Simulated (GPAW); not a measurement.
# RbBr: accuracy against cost in an optics calculation

Aim: the cheapest settings that give the static response of RbBr within 1 % of the best run.

Calculated with GPAW 26.7.0; DFT, PBE, plane-wave PAW (GPAW data sets), scalar-relativistic, RPA, optical limit.

The database entry behind the starting cell differs from later determinations by our own check (about 0.5 % short), so it need not match the best structure at ambient conditions.

**1. The starting structure**

It takes space group Fm-3m (No. 225, cubic). Conventional cell: a = 6.854 Å, b = 6.854 Å, c = 6.854 Å, α = 90.00°, β = 90.00°, γ = 90.00°. Rb has 6 Br at 3.43 Å nearest. Nearest to Br lie 6 Rb at 3.43 Å. Farther neighbours and most contacts between anions are not listed.

Structure file:

```cif
data_structure
_symmetry_space_group_name_H-M 'Fm-3m'
_symmetry_Int_Tables_number 225
_cell_length_a 6.8540
_cell_length_b 6.8540
_cell_length_c 6.8540
_cell_angle_alpha 90.000
_cell_angle_beta 90.000
_cell_angle_gamma 90.000
_cell_volume 321.98
loop_
_atom_site_label
_atom_site_type_symbol
_atom_site_symmetry_multiplicity
_atom_site_Wyckoff_symbol
_atom_site_fract_x
_atom_site_fract_y
_atom_site_fract_z
_atom_site_occupancy
Rb1 Rb 4 a 0.00000 0.00000 0.00000 1
Br1 Br 4 b 0.50000 0.00000 0.00000 1
```

**2. Ground state**

First the ground state: is it a metal or has it a gap?

File gs.py:

```python
from ase import Atoms
from ase.dft.bandgap import bandgap
from gpaw import GPAW, PW, FermiDirac

atoms = Atoms(['Rb', 'Br'],
              cell=[[0.000000000000, 3.427000000000, 3.427000000000],
                    [3.427000000000, 0.000000000000, 3.427000000000],
                    [3.427000000000, 3.427000000000, 0.000000000000]],
              scaled_positions=[[0.000000000000, 0.000000000000, 0.000000000000],
                                [0.500000000000, 0.500000000000, 0.500000000000]],
              pbc=[True, True, True])
atoms.calc = GPAW(mode=PW(500), xc='PBE', kpts={'size': (6, 6, 6), 'gamma': True},
                  occupations=FermiDirac(0.05), maxiter=150, txt='gs.txt')
print('energy (eV)', atoms.get_potential_energy())
print('Fermi level (eV)', atoms.calc.get_fermi_level())
print('valence electrons', atoms.calc.get_number_of_electrons())
print('gap (eV)', bandgap(atoms.calc, output=None)[0])
print('direct gap (eV)', bandgap(atoms.calc, direct=True, output=None)[0])
atoms.calc.write('gs.gpw')
```

Command:

```sh
> OMP_NUM_THREADS=1 python gs.py
```

Numbers of over 12 decimals in the logs are rounded to 6 here.

Output:

```text
__  _  _
 | _ |_)|_||  |
 |__||  | ||/\| - 26.7.0

Versions:
  Python: 3.12.14
  ASE:    3.29.0
  Numpy:  2.5.5
  Scipy:  1.18.1
  Libxc:  7.0.0

Input parameters:
  mode=PW(ecut=500.0),
  kpts=MonkhorstPack(size=(6, 6, 6), gamma=True),
  maxiter=150,
  occupations=Occupations(name='fermi-dirac', width=0.05, fixmagmom=False),
  xc=XC(name='PBE')

Diagonalizing LCAO Hamiltonian
Converting LCAO to pw mode

[...]
|          1 |       -12.251 |     2.000 |
|          2 |        -8.578 |     2.000 |
[...]
|          7 |        -0.082 |     2.000 |
|          8 |         4.285 |     0.000 |

Gap: 4.368 eV
Transition (v -> c):
  (s=0, k=0, n=7, [0.00, 0.00, 0.00]) -> (s=0, k=0, n=8, [0.00, 0.00, 0.00])
No difference between direct/indirect transitions

--- standard output ---
energy (eV) -6.049060
Fermi level (eV) 1.657149
valence electrons 16.0
gap (eV) 4.367743
direct gap (eV) 4.367743
[key lines of the parts left out:]
Converged in 8 steps
Free energy:      -6.049060
dipole moment: (-26.243255, -26.243255, -26.243255)  # |e|*Ang
```

The job ended after 4.5 s (1 thread of Arm Neoverse V2, shared host; peak memory 0.15 GiB).

There is a gap, 4.37 eV on this mesh (points off the mesh can give less), so no carriers' term is needed.

**3. Bands for the response**

At the fixed density, many empty bands are solved on the mesh of the response, since the spectrum sums over them.

File nscf.py:

```python
from ase.dft.bandgap import bandgap
from gpaw import GPAW, FermiDirac

calc = GPAW('gs.gpw').fixed_density(kpts={'size': (9, 9, 9), 'gamma': True}, nbands=76, convergence={'bands': 70},
                                    occupations=FermiDirac(0.001), txt='nscf.txt')
print('gap (eV)', bandgap(calc, output=None)[0])
print('direct gap (eV)', bandgap(calc, direct=True, output=None)[0])
print('top band over the Fermi level (eV)', min(calc.get_eigenvalues(kpt=k)[69] for k in range(len(calc.get_ibz_k_points()))) - calc.get_fermi_level())
calc.write('full.gpw', mode='all')
```

Command:

```sh
> OMP_NUM_THREADS=1 python nscf.py
```

Output:

```text
Diagonalizing LCAO Hamiltonian
Converting LCAO to pw mode
convergence criteria:
- Maximum integral of absolute [eigenst]ate change: 4e-08 eV^2 / valence electron
maximum number of iterations: 150

SCF iterations
|iter     |      energy | eigst |  dens |
|iter:   1||             | +4.12 |       |
|iter:   2||             | +2.91 |       |
|iter:   3||             | +1.83 |       |
[...]
|iter:  17||             | -6.72 |       |
|iter:  18||             | -7.20 |       |
|iter:  19||             | -7.44c|       |
SCF steps: 19
  __  _  _
 | _ |_)|_||  |
 |__||  | ||/\| - 26.7.0

Versions:
  Python: 3.12.14
  ASE:    3.29.0
  Numpy:  2.5.5
  Scipy:  1.18.1
  Libxc:  7.0.0

Input parameters:
  mode=PW(ecut=500.0),
  convergence={'bands': 70},
  gpts=array([25, 25, 25]),
  kpts=MonkhorstPack(size=(9, 9, 9), gamma=True),
  maxiter=150,
  nbands=76,
  occupations=Occupations(name='fermi-dirac', width=0.001, fixmagmom=False),
  parallel={},
  xc=XC(name='PBE')

--- standard output ---
gap (eV) 4.367743
direct gap (eV) 4.367743
top band over the Fermi level (eV) 43.589929
```

It took 2.2 min on 1 thread; peak memory 0.25 GiB.

**4. Dielectric function, RPA**

Transitions between filled and empty bands, summed over the zone, give the optical response, so mesh, band count and broadening shape it.

The induced potential is part of this response.

File df.py:

```python
from gpaw.response.df import DielectricFunction

df = DielectricFunction('full.gpw', frequencies={'type': 'nonlinear', 'domega0': 0.03, 'omega2': 8},
                        ecut=60,
                        eta=0.15,
                        nbands=70,
                        txt='df.txt')
for direction in ['x']:
    df.get_dielectric_function(xc='RPA', direction=direction, filename=f'df_{direction}.csv')
```

Command:

```sh
> OMP_NUM_THREADS=1 python df.py
```

Output:

```text
Using integrator: PointIntegrator
NonLinearFrequencyDescriptor(from 0.000 to 75.754 eV, 514 points)
Nonperiodic BCs:  [False False False]
Using integrator: PointIntegrator
NonLinearFrequencyDescriptor(from 0.000 to 75.754 eV, 514 points)
Nonperiodic BCs:  [False False False]

Calculating chi0 body with:
    Ground state adapter containing:
    Number of spins: 1
    Number of kpoints: 729
    Number of irreducible kpoints: 35
    Number of completely occupied states: 8
    Number of partially occupied states: 8

    Linear response parametrization:
    q_c: [0.0, 0.0, 0.0]
[...]
Calculating chi0 optical extensions with:
    Ground state adapter containing:
    Number of spins: 1
    Number of kpoints: 729
    Number of irreducible kpoints: 35
    Number of completely occupied states: 8
    Number of partially occupied states: 8

    Linear response parametrization:
    Number of frequency points: 514
    Planewave cutoff: 60.0
    Number of bands: 70
    Number of planewaves: 65
    Broadening (eta): 0.15
Integrating chi0 head and wings.

Symmetries of q_c:
    Direct symmetries (Uq -> q): 48
    Indirect symmetries (TUq -> q): 0
In total 48 allowed symmetries.

35 groups of equivalent kpoints. 95.198903% reduction.

Integral kind: spectral function wings
```

It took 11 s on 1 thread; peak memory 0.31 GiB.

Values under the direct gap are tails of Lorentzian lines. The Im ε, E ∥ x by photon energy; read off at these points:

| photon energy (eV) | Im ε, E ∥ x |
| --- | --- |
| 0.00 | 0 |
| 0.50 | 0.00267 |
| 1.00 | 0.00552 |
| 1.50 | 0.00876 |
| 2.00 | 0.0127 |
| 2.50 | 0.0179 |
| 3.00 | 0.0254 |
| 3.50 | 0.0381 |
| 4.00 | 0.0697 |
| 4.50 | 0.228 |
| 5.00 | 0.425 |
| 5.50 | 0.805 |
| 6.00 | 1.26 |
| 6.50 | 1.45 |
| 7.00 | 2.10 |
| 7.27 | 2.81 |
| 7.50 | 2.07 |
| 8.00 | 1.28 |
| 8.50 | 1.19 |
| 9.00 | 1.96 |
| 9.50 | 2.37 |
| 9.82 | 2.71 |
| 10.00 | 2.43 |
| 10.50 | 1.86 |
| 11.00 | 1.23 |
| 11.50 | 0.951 |
| 12.00 | 0.768 |
| 12.50 | 0.809 |
| 13.00 | 0.575 |
| 13.50 | 0.351 |
| 14.00 | 0.389 |
| 14.50 | 0.710 |

**5. K-mesh of the sum at mesh points**

A plain sum over mesh points converges slowly, because sharp features of the joint density of states are sampled at few places.

df.py: that of step 4 with these lines changed.

```diff
@@ -5,3 +5,3 @@
                         eta=0.15,
-                        nbands=70,
+                        nbands=47,
                         txt='df.txt')
```

Each run of this series follows a band step on its own mesh, and only the first axis is run.

| k-mesh of the sum at mesh points | electronic dielectric constant ε∞, mean over x, y and z (by symmetry where fewer were run) | against the last (%) | curve against the last (%) | time | memory (GiB) |
| --- | --- | --- | --- | --- | --- |
| 4×4×4 | 2.358 | +0.16 | 22.6 | 18 s | 0.3 |
| 5×5×5 | 2.353 | -0.06 | 17.2 | 21 s | 0.3 |
| 6×6×6 | 2.352 | -0.07 | 13.4 | 32 s | 0.3 |
| 9×9×9 | 2.354 | +0.00 | 0.0 | 2.3 min | 0.31 |

The curve's departure is the area between Im ε of a run and of the last, over the area under the last, as far as both reach. Times are for 1 thread of Arm Neoverse V2, shared host, the bands' step included.

The Im ε has structure finer than the step of the table below, so its rows give means over 0.5 eV, whole bins alone (the curve runs from 0 to 15.0 eV). Peaks (eV: height): 4×4×4 4.38: 0.595, 5.87: 2.85, 7.67: 2.71, 9.42: 2.49, 10.10: 3.13, 11.63: 1.36; 6×6×6 5.17: 1.11, 6.28: 1.96, 7.15: 3.01, 9.22: 2.80, 9.96: 2.73; 9×9×9 7.27: 2.82, 9.82: 2.71.

The runs together. Im ε against photon energy; means over each step:

| photon energy (eV) | 4×4×4 | 6×6×6 | 9×9×9 |
| --- | --- | --- | --- |
| 0.5 | 0.00275 | 0.00268 | 0.00268 |
| 1.0 | 0.00570 | 0.00554 | 0.00554 |
| 1.5 | 0.00908 | 0.00879 | 0.00879 |
| 2.0 | 0.0133 | 0.0128 | 0.0127 |
| 2.5 | 0.0190 | 0.0180 | 0.0179 |
| 3.0 | 0.0280 | 0.0257 | 0.0256 |
| 3.5 | 0.0470 | 0.0396 | 0.0388 |
| 4.0 | 0.154 | 0.0881 | 0.0752 |
| 4.5 | 0.378 | 0.210 | 0.276 |
| 5.0 | 0.182 | 0.686 | 0.500 |
| 5.5 | 0.770 | 0.574 | 0.764 |
| 6.0 | 1.78 | 1.19 | 1.16 |
| 6.5 | 1.14 | 1.61 | 1.54 |
| 7.0 | 1.99 | 2.20 | 2.26 |
| 7.5 | 2.28 | 2.32 | 2.25 |
| 8.0 | 1.69 | 1.39 | 1.38 |
| 8.5 | 1.21 | 1.06 | 1.22 |
| 9.0 | 1.79 | 2.02 | 1.89 |
| 9.5 | 2.22 | 2.34 | 2.42 |
| 10.0 | 2.67 | 2.43 | 2.46 |
| 10.5 | 2.07 | 2.03 | 1.85 |
| 11.0 | 0.844 | 1.01 | 1.25 |
| 11.5 | 1.14 | 1.10 | 0.952 |
| 12.0 | 0.782 | 0.676 | 0.785 |
| 12.5 | 0.531 | 0.820 | 0.757 |
| 13.0 | 0.620 | 0.589 | 0.572 |
| 13.5 | 0.431 | 0.352 | 0.384 |
| 14.0 | 0.559 | 0.409 | 0.420 |
| 14.5 | 0.641 | 0.701 | 0.703 |

Even the cheapest run, 4×4×4, lies within 1 % of the last. The curve still moves by 13 % between the last two runs.

**6. Number of bands**

Each empty band adds transitions at higher energy and a little to the static response.

df.py: that of step 5 with these lines changed.

```diff
@@ -5,3 +5,3 @@
                         eta=0.15,
-                        nbands=47,
+                        nbands=13,
                         txt='df.txt')
```

The other runs of the series differ from it in this setting alone.

| number of bands | electronic dielectric constant ε∞, mean over x, y and z (by symmetry where fewer were run) | against the last (%) | time | memory (GiB) |
| --- | --- | --- | --- | --- |
| 13 bands | 2.157 | -8.37 | 2.2 min | 0.28 |
| 17 bands | 2.31 | -1.87 | 2.2 min | 0.28 |
| 27 bands | 2.346 | -0.33 | 2.3 min | 0.29 |
| 45 bands | 2.352 | -0.10 | 2.3 min | 0.3 |
| 70 bands | 2.354 | +0.00 | 2.3 min | 0.31 |

Times are for 1 thread of Arm Neoverse V2, shared host, the bands' step included.

The runs together. Table of Im ε by photon energy; read off at these points:

| photon energy (eV) | 13 bands | 27 bands | 70 bands |
| --- | --- | --- | --- |
| 0.0 | 0 | 0 | 0 |
| 0.1 | 5.3e-4 | 5.3e-4 | 5.3e-4 |
| 0.2 | 0.00107 | 0.00105 | 0.00106 |
| 0.3 | 0.00160 | 0.00159 | 0.00159 |
| 0.4 | 0.00214 | 0.00212 | 0.00213 |
| 0.5 | 0.00269 | 0.00266 | 0.00267 |
| 0.6 | 0.00324 | 0.00321 | 0.00322 |
| 0.7 | 0.00380 | 0.00376 | 0.00378 |
| 0.8 | 0.00437 | 0.00433 | 0.00435 |
| 0.9 | 0.00495 | 0.00490 | 0.00493 |
| 1.0 | 0.00555 | 0.00549 | 0.00552 |
| 1.1 | 0.00616 | 0.00610 | 0.00613 |
| 1.2 | 0.00679 | 0.00672 | 0.00675 |
| 1.3 | 0.00744 | 0.00736 | 0.00740 |
| 1.4 | 0.00811 | 0.00803 | 0.00806 |
| 1.5 | 0.00881 | 0.00871 | 0.00876 |
| 1.6 | 0.00953 | 0.00943 | 0.00947 |
| 1.7 | 0.0103 | 0.0102 | 0.0102 |
| 1.8 | 0.0111 | 0.0110 | 0.0110 |
| 1.9 | 0.0119 | 0.0118 | 0.0118 |
| 2.0 | 0.0128 | 0.0126 | 0.0127 |
| 2.1 | 0.0137 | 0.0135 | 0.0136 |
| 2.2 | 0.0147 | 0.0145 | 0.0146 |
| 2.3 | 0.0157 | 0.0155 | 0.0156 |
| 2.4 | 0.0168 | 0.0166 | 0.0167 |
| 2.5 | 0.0180 | 0.0178 | 0.0179 |
| 2.6 | 0.0192 | 0.0190 | 0.0191 |
| 2.7 | 0.0206 | 0.0204 | 0.0205 |
| 2.8 | 0.0221 | 0.0219 | 0.0220 |
| 2.9 | 0.0237 | 0.0235 | 0.0236 |
| 3.0 | 0.0255 | 0.0253 | 0.0254 |
| 3.1 | 0.0275 | 0.0272 | 0.0273 |
| 3.2 | 0.0297 | 0.0294 | 0.0295 |
| 3.3 | 0.0322 | 0.0319 | 0.0320 |
| 3.4 | 0.0351 | 0.0347 | 0.0348 |
| 3.5 | 0.0383 | 0.0380 | 0.0381 |
| 3.6 | 0.0422 | 0.0418 | 0.0420 |
| 3.7 | 0.0468 | 0.0465 | 0.0466 |
| 3.8 | 0.0526 | 0.0522 | 0.0523 |
| 3.9 | 0.0599 | 0.0596 | 0.0597 |
| 4.0 | 0.0699 | 0.0696 | 0.0697 |
| 4.1 | 0.0845 | 0.0843 | 0.0844 |
| 4.2 | 0.108 | 0.108 | 0.108 |
| 4.3 | 0.145 | 0.146 | 0.146 |

From 27 bands on, the result stays within 1 % of the last run, at 96 % of its time.

**7. Local-field cutoff**

This series holds local fields. The dielectric matrix grows with this cutoff, and its cost grows faster.

File df.py:

```python
from gpaw.response.df import DielectricFunction

df = DielectricFunction('full.gpw', frequencies={'type': 'nonlinear', 'domega0': 0.03, 'omega2': 8},
                        ecut=10,
                        eta=0.15,
                        nbands=70,
                        txt='df.txt')
for direction in ['x']:
    df.get_dielectric_function(xc='RPA', direction=direction, filename=f'df_{direction}.csv')
```

The other runs of the series differ from it in this setting alone.

| local-field cutoff | electronic dielectric constant ε∞, mean over x, y and z (by symmetry where fewer were run) | against the last (%) | curve against the last (%) | time | memory (GiB) |
| --- | --- | --- | --- | --- | --- |
| 10 eV | 2.734 | +16.60 | 45.8 | 2.3 min | 0.22 |
| 20 eV | 2.414 | +2.95 | 8.0 | 2.3 min | 0.23 |
| 40 eV | 2.354 | +0.41 | 2.1 | 2.3 min | 0.3 |
| 60 eV | 2.354 | +0.38 | 1.5 | 2.3 min | 0.31 |
| 100 eV | 2.347 | +0.07 | 0.2 | 2.5 min | 0.88 |
| 150 eV | 2.345 | +0.00 | 0.0 | 2.9 min | 2.7 |

Times are for 1 thread of Arm Neoverse V2, shared host, the bands' step included.

The runs together. The Im ε by photon energy; read off at these points:

| photon energy (eV) | 10 eV | 60 eV | 150 eV |
| --- | --- | --- | --- |
| 0.00 | 0 | 0 | 0 |
| 0.50 | 0.00338 | 0.00267 | 0.00263 |
| 1.00 | 0.00698 | 0.00552 | 0.00543 |
| 1.50 | 0.0110 | 0.00876 | 0.00861 |
| 2.00 | 0.0159 | 0.0127 | 0.0125 |
| 2.50 | 0.0223 | 0.0179 | 0.0175 |
| 3.00 | 0.0314 | 0.0254 | 0.0248 |
| 3.50 | 0.0465 | 0.0381 | 0.0373 |
| 4.00 | 0.0827 | 0.0697 | 0.0678 |
| 4.50 | 0.258 | 0.228 | 0.220 |
| 5.00 | 0.479 | 0.425 | 0.409 |
| 5.50 | 0.909 | 0.805 | 0.778 |
| 6.00 | 1.58 | 1.26 | 1.21 |
| 6.50 | 1.91 | 1.45 | 1.42 |
| 7.00 | 2.72 | 2.10 | 2.05 |
| 7.21 | 3.38 | 2.77 | 2.73 |
| 7.27 | 3.24 | 2.81 | 2.79 |
| 7.50 | 2.35 | 2.07 | 2.09 |
| 8.00 | 1.51 | 1.28 | 1.30 |
| 8.50 | 1.60 | 1.19 | 1.19 |
| 9.00 | 2.88 | 1.96 | 1.93 |
| 9.50 | 3.25 | 2.37 | 2.35 |
| 9.82 | 3.63 | 2.71 | 2.71 |
| 10.00 | 3.09 | 2.43 | 2.45 |
| 10.50 | 2.16 | 1.86 | 1.89 |
| 11.00 | 1.45 | 1.23 | 1.26 |
| 11.50 | 1.21 | 0.951 | 0.974 |
| 12.00 | 1.15 | 0.768 | 0.778 |
| 12.50 | 1.43 | 0.809 | 0.811 |
| 13.00 | 0.982 | 0.575 | 0.578 |
| 13.50 | 0.721 | 0.351 | 0.351 |
| 14.00 | 1.27 | 0.389 | 0.390 |
| 14.50 | 2.87 | 0.710 | 0.708 |
| 14.77 | 3.49 | 0.887 | 0.877 |

From 40 eV on, the result stays within 1 % of the last run, at 82 % of its time. The whole curve is within 5 % from 40 eV on.

**8. What came out**

```yaml
k_mesh_of_the_sum_at_mesh_points: 4×4×4 (2.358, 18 s)
number_of_bands: 27 bands (2.346, 2.3 min)
local_field_cutoff: 40 eV (2.354, 2.3 min)
```

In words: Settings that hold the static response within 1 %: local-field cutoff: 40 eV; number of bands: 27 bands; k-mesh of the sum at mesh points: 4×4×4. The static response is most sensitive to the local-field cutoff, where the cheapest run is off by 16.6 %. For the whole curve within 5 %: local-field cutoff: 40 eV. Converging each setting alone doesn't prove that they hold together. Convergence concerns the numerics only. Excitons and phonon-assisted transitions are missing; PBE gaps are as a rule too small, which pulls the onset down and ε∞ up. The sum runs over mesh points, so small or evenly spaced maxima can still be ripples of the mesh.

[Machine, clock and banner lines and Python warnings are left out of the logs.]

[Logs are printed without paths, hosts, clocks, repeated set-up lines and the standing remarks that a program may print on its own settings, such as how far it seeks lower states.]

[Hosts, paths, dates, database ids (printed as entryN), source tags and the programs' standing remarks are cut or masked in the printed files.]
